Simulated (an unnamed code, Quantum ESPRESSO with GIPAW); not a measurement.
# ScF3: reducing one 19F shielding tensor by hand

A GIPAW calculation (PBEsol, plane-wave PAW, Quantum ESPRESSO with GIPAW in a patched development version; no macroscopic shape term) gives this shielding tensor, in ppm and Cartesian axes, for one F site of ScF3 (atom 2; bound to Sc2; site symmetry 4/mmm):

```
    -68.25        0.00        0.00
      0.00      -68.25        0.00
      0.00        0.00      389.00
```

The cell is the Pm-3m form of a database entry, static and at 0 K.

**Task.** Find the isotropic shielding, the principal values, span and skew, and the reduced anisotropy and asymmetry.

1. The isotropic value is a third of the trace: (-68.25 − 68.25 + 389.00) / 3 = 84.2 ppm.

2. Line positions depend to first order on the symmetric part alone, (σ + σᵀ)/2, which here differs from the tensor by rounding at most. Less the isotropic value it is

```
   -152.42        0.00        0.00
      0.00     -152.42        0.00
      0.00        0.00      304.83
```

3. For this traceless matrix D, let p = tr(D²)/6 = 23231 and q = det(D)/2 = 3540767. With φ = arccos(q / p^(3/2)) / 3 = 0.00°, the eigenvalues are 2√p cos(φ + 120°·m): 304.8, -152.4 and -152.4. So σ11 = -68.2, σ22 = -68.2 and σ33 = 389.0 ppm.

4. Span Ω = σ33 − σ11 = 457.2 ppm. Skew κ = 3(σ_iso − σ22)/Ω = 1.00.

5. In the Haeberlen order, zz is the value farthest from σ_iso (389.0), yy the nearest (-68.2). The reduced anisotropy is σ_zz − σ_iso = 304.8 ppm and η = (σ_yy − σ_xx)/(σ_zz − σ_iso) = 0.00. η = 0 and κ = ±1 follow from the axis through the site.

6. From the shielding alone, a static powder pattern of a rigid site is 457.2 ppm wide, with its peak 457.2 ppm from the most shielded edge; dipolar couplings among these abundant spins would blur it.

Wall times in the study that this comes from, which may hold more runs than are used here (PBEsol, ScF3, 4 atoms, k-mesh 4×4×4, cutoff 60 Ry), all on 4 MPI ranks of Arm Neoverse N1, shared host:

| program | run | wall time |
| --- | --- | --- |
| Quantum ESPRESSO's pw.x | SCF | 20 s |
| Quantum ESPRESSO's gipaw.x | NMR shieldings | 58 s |

Each time is that of one step. Some steps read the files of earlier runs, which need not all be listed here.

[Banner, clock, file and message-heading lines were taken out of the pw.x and gipaw.x logs.]

[Logs are printed without paths, hosts, clocks, repeated set-up lines and the standing remarks that a program may print on its own settings, such as how far it seeks lower states.]

[Hosts, paths, dates, database ids (printed as entryN), source tags and the programs' standing remarks are cut or masked in the printed files.]

[This study's Quantum ESPRESSO runs used a patched development version (8.0dev).]
